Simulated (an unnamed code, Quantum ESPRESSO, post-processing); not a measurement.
# The work function of Os(0001), 6 layers, level by level, part 2 of 2

How much energy does it take to lift an electron out of Os(0001), 6 layers, and how far do the settings matter?

Quantum ESPRESSO 7.5; plane-wave DFT, PBE, GBRV ultrasoft pseudopotentials; geometry and cross-check by the unnamed code with PAW datasets.

So far. Step 8 (Self-consistent run: open boundaries by the effective …): The upper level is 5.327 eV against 5.326 eV from the periodic run. Step 11 (Electrostatic potential): The upper face goes from 5.326 eV (PBE, GBRV) to 5.454 eV, a change of +0.127 eV.

## (12) SCF with pw.x: LDA, GBRV ultrasoft

Level of this step: plane-wave DFT, LDA, GBRV ultrasoft pseudopotentials (Quantum ESPRESSO 7.5).

Contents of gbrv-lda.in:

```
&control
  prefix = 'gbrv-lda'
  outdir = './out'
  pseudo_dir = './pseudo'
  calculation = 'scf'
  tprnfor = .true.
/
&system
  ibrav = 0
  nat = 6
  ntyp = 1
  ecutwfc = 40
  ecutrho = 200
  occupations = 'smearing'
  smearing = 'mv'
  degauss = 0.02
/
&electrons
  conv_thr = 1e-07
  mixing_beta = 0.4
  electron_maxstep = 120
  mixing_mode = 'local-TF'
/
ATOMIC_SPECIES
  Os  190.2300  os_lda_v1.2.uspp.F.UPF
CELL_PARAMETERS angstrom
  2.74000000001769 0.00000000000000 0.00000000000000
  1.37000000000884 2.37290960638468 0.00000000000000
  0.00000000000000 0.00000000000000 26.81615000000000
ATOMIC_POSITIONS crystal
  Os  0.666666666667 0.666666666667 0.300047949197
  Os  -0.000000000000 0.000000000000 0.378286811617
  Os  0.666666666667 0.666666666667 0.459665537400
  Os  0.000000000000 0.000000000000 0.540334462600
  Os  0.666666666667 0.666666666667 0.621713237434
  Os  -0.000000000000 -0.000000000000 0.699951963902
K_POINTS automatic
  12 12 1 0 0 0
```

On the command line:

```console
$ OMP_NUM_THREADS=1 mpirun -n 4 pw.x -nk 4 -in gbrv-lda.in > gbrv-lda.out
```

Read from the output:

| Quantity | Value |
| --- | --- |
| free energy | -16224.4877 eV |
| Fermi energy | 9.668 eV |

## (13) Potential by pp.x

Contents of gbrv-lda.pot.in:

```
&inputpp
  prefix = 'gbrv-lda'
  outdir = './out'
  filplot = 'gbrv-lda.pot.dat'
  plot_num = 11
/
```

On the command line:

```console
$ OMP_NUM_THREADS=1 mpirun -n 4 pp.x -in gbrv-lda.pot.in > gbrv-lda.pot.out
```

This step gave:

```
work function of the upper face                                       : 5.667 eV
slope of the potential above                                          : 3.45e-4 eV/Å
upper vacuum line continued to the top atoms, over the Fermi level    : 5.665 eV
work function of the lower face                                       : 5.667 eV
slope of the potential below                                          : -4.65e-5 eV/Å
lower vacuum line continued to the bottom atoms, over the Fermi level : 5.667 eV
```

The upper face goes from 5.326 eV (PBE, GBRV) to 5.667 eV, a change of +0.340 eV.

## (14) All levels side by side

All levels:

| level | upper face (eV) | lower face (eV) | dipole (e Å) | CPU time (s) |
| --- | --- | --- | --- | --- |
| QE PBE GBRV, periodic | 5.326 | 5.327 | - | - |
| QE PBE GBRV, ESM bc1 | 5.327 | 5.33 | - | - |
| QE PBEsol GBRV ultrasoft, periodic | 5.454 | 5.454 | - | - |
| QE LDA GBRV ultrasoft, periodic | 5.667 | 5.667 | - | - |
| unnamed-code PBE PAW, sawtooth (time of the whole relaxation) | 5.321 | 5.321 | -2.07e-6 | 49.56 |

The times are CPU seconds on a shared host.

## (15) SCF with pw.x, with nosym = True

A sensitivity test on the input.

Level of this step: plane-wave DFT, PBE, GBRV ultrasoft pseudopotentials (Quantum ESPRESSO 7.5).

Contents of esm.w0.in:

```
&control
  prefix = 'esm.w0'
  outdir = './out'
  pseudo_dir = './pseudo'
  calculation = 'scf'
  tprnfor = .true.
/
&system
  ibrav = 0
  nat = 6
  ntyp = 1
  ecutwfc = 40
  ecutrho = 200
  occupations = 'smearing'
  smearing = 'mv'
  degauss = 0.02
  assume_isolated = 'esm'
  esm_bc = 'bc1'
  nosym = .true.
/
&electrons
  conv_thr = 1e-07
  mixing_beta = 0.4
  electron_maxstep = 120
  mixing_mode = 'local-TF'
/
ATOMIC_SPECIES
  Os  190.2300  os_pbe_v1.2.uspp.F.UPF
CELL_PARAMETERS angstrom
  2.74000000001769 0.00000000000000 0.00000000000000
  1.37000000000884 2.37290960638468 0.00000000000000
  0.00000000000000 0.00000000000000 26.81615000000000
ATOMIC_POSITIONS crystal
  Os  0.666666666667 0.666666666667 -0.199952007352
  Os  -0.000000000000 0.000000000000 -0.121713144932
  Os  0.666666666667 0.666666666667 -0.040334419149
  Os  0.000000000000 0.000000000000 0.040334506051
  Os  0.666666666667 0.666666666667 0.121713280885
  Os  -0.000000000000 -0.000000000000 0.199952007352
K_POINTS automatic
  12 12 1 0 0 0
```

On the command line:

```console
$ OMP_NUM_THREADS=1 mpirun -n 4 pw.x -nk 4 -in esm.w0.in > esm.w0.out
```

Beside the run it was changed from:

```
                                                           quantity   this run  unchanged run  difference
vacuum line at the upper end of the cell, over the Fermi level (eV)      5.328          5.327      5.8e-4
vacuum line at the lower end of the cell, over the Fermi level (eV)      5.332          5.330      0.0026
                                                   free energy (eV)  -16208.46      -16208.46      9.5e-7
                                                     SCF iterations         17             18
```

The free energy moves by +0.00016 meV an atom.

Levels move by up to 3 meV, which is small.

## (16) By hand

In the first self-consistent run, on its own zero, the Fermi level is 10.011 eV and the upper vacuum level 15.337 eV: φ = 15.337 − (10.011) = 5.326 eV.

## (17) Summary of results

* work function of the upper face, PBE, GBRV: 5.33 eV
* work function of the lower face, PBE, GBRV: 5.33 eV
* upper face by ESM: 5.33 eV
* upper face by the unnamed code: 5.32 eV

**Reading.** At the first level (PBE, GBRV ultrasoft) the work function comes to 5.33 eV on both faces. ESM differs from the periodic treatment by +1 meV on the upper face and +3 meV on the lower. Over the levels tried the upper face spans 5.32 eV (unnamed-code PBE PAW, sawtooth) to 5.67 eV (QE LDA GBRV ultrasoft, periodic). Quantum ESPRESSO and the unnamed code give 5.33 and 5.32 eV for the upper face, which agree. The unnamed code ran with Fermi-Dirac smearing of 0.1 eV against cold smearing of 0.02 Ry, which alone can move a level by some tens of meV. With 12×12 points and so few layers the values hold to some 0.05 to 0.1 eV. The slab is cut at a tabulated measured bulk lattice constant, given to two decimals. Spin-orbit coupling is left out; depending on the atoms that carry the levels of interest, it can split and shift them by tenths of an eV to an eV or more.

Computed beside measured:

| quantity | measured | QE PBE GBRV | QE PBE GBRV, ESM bc1 | QE PBEsol GBRV | QE LDA GBRV | unnamed-code PBE PAW |
| --- | --- | --- | --- | --- | --- | --- |
| work function, loosely compared (polycrystalline sample, no single face) (eV) | 4.84 | 5.33 (+0.49 eV) | 5.33 (+0.49 eV) | 5.45 (+0.61 eV) | 5.67 (+0.83 eV) | 5.32 (+0.48 eV) |

Measured values from arxiv:1902.07811 (2019).

Verdict: For the work function, set beside that of the polycrystal,, of the levels listed nearest comes unnamed-code PBE PAW (+0.48 eV) and farthest QE LDA GBRV (+0.83 eV). A polycrystal averages over faces, so this is a loose comparison.

[Logs are printed without paths, hosts, clocks, repeated set-up lines and the standing remarks that a program may print on its own settings, such as how far it seeks lower states.]

[Hosts, paths, dates, database ids (printed as entryN), source tags and the programs' standing remarks are cut or masked in the printed files.]

[Maps of the electrostatic potential energy from the unnamed code leave out the sawtooth potential of an applied field or a dipole correction, so their vacuum need not be flat; planar profiles and work functions include it.]
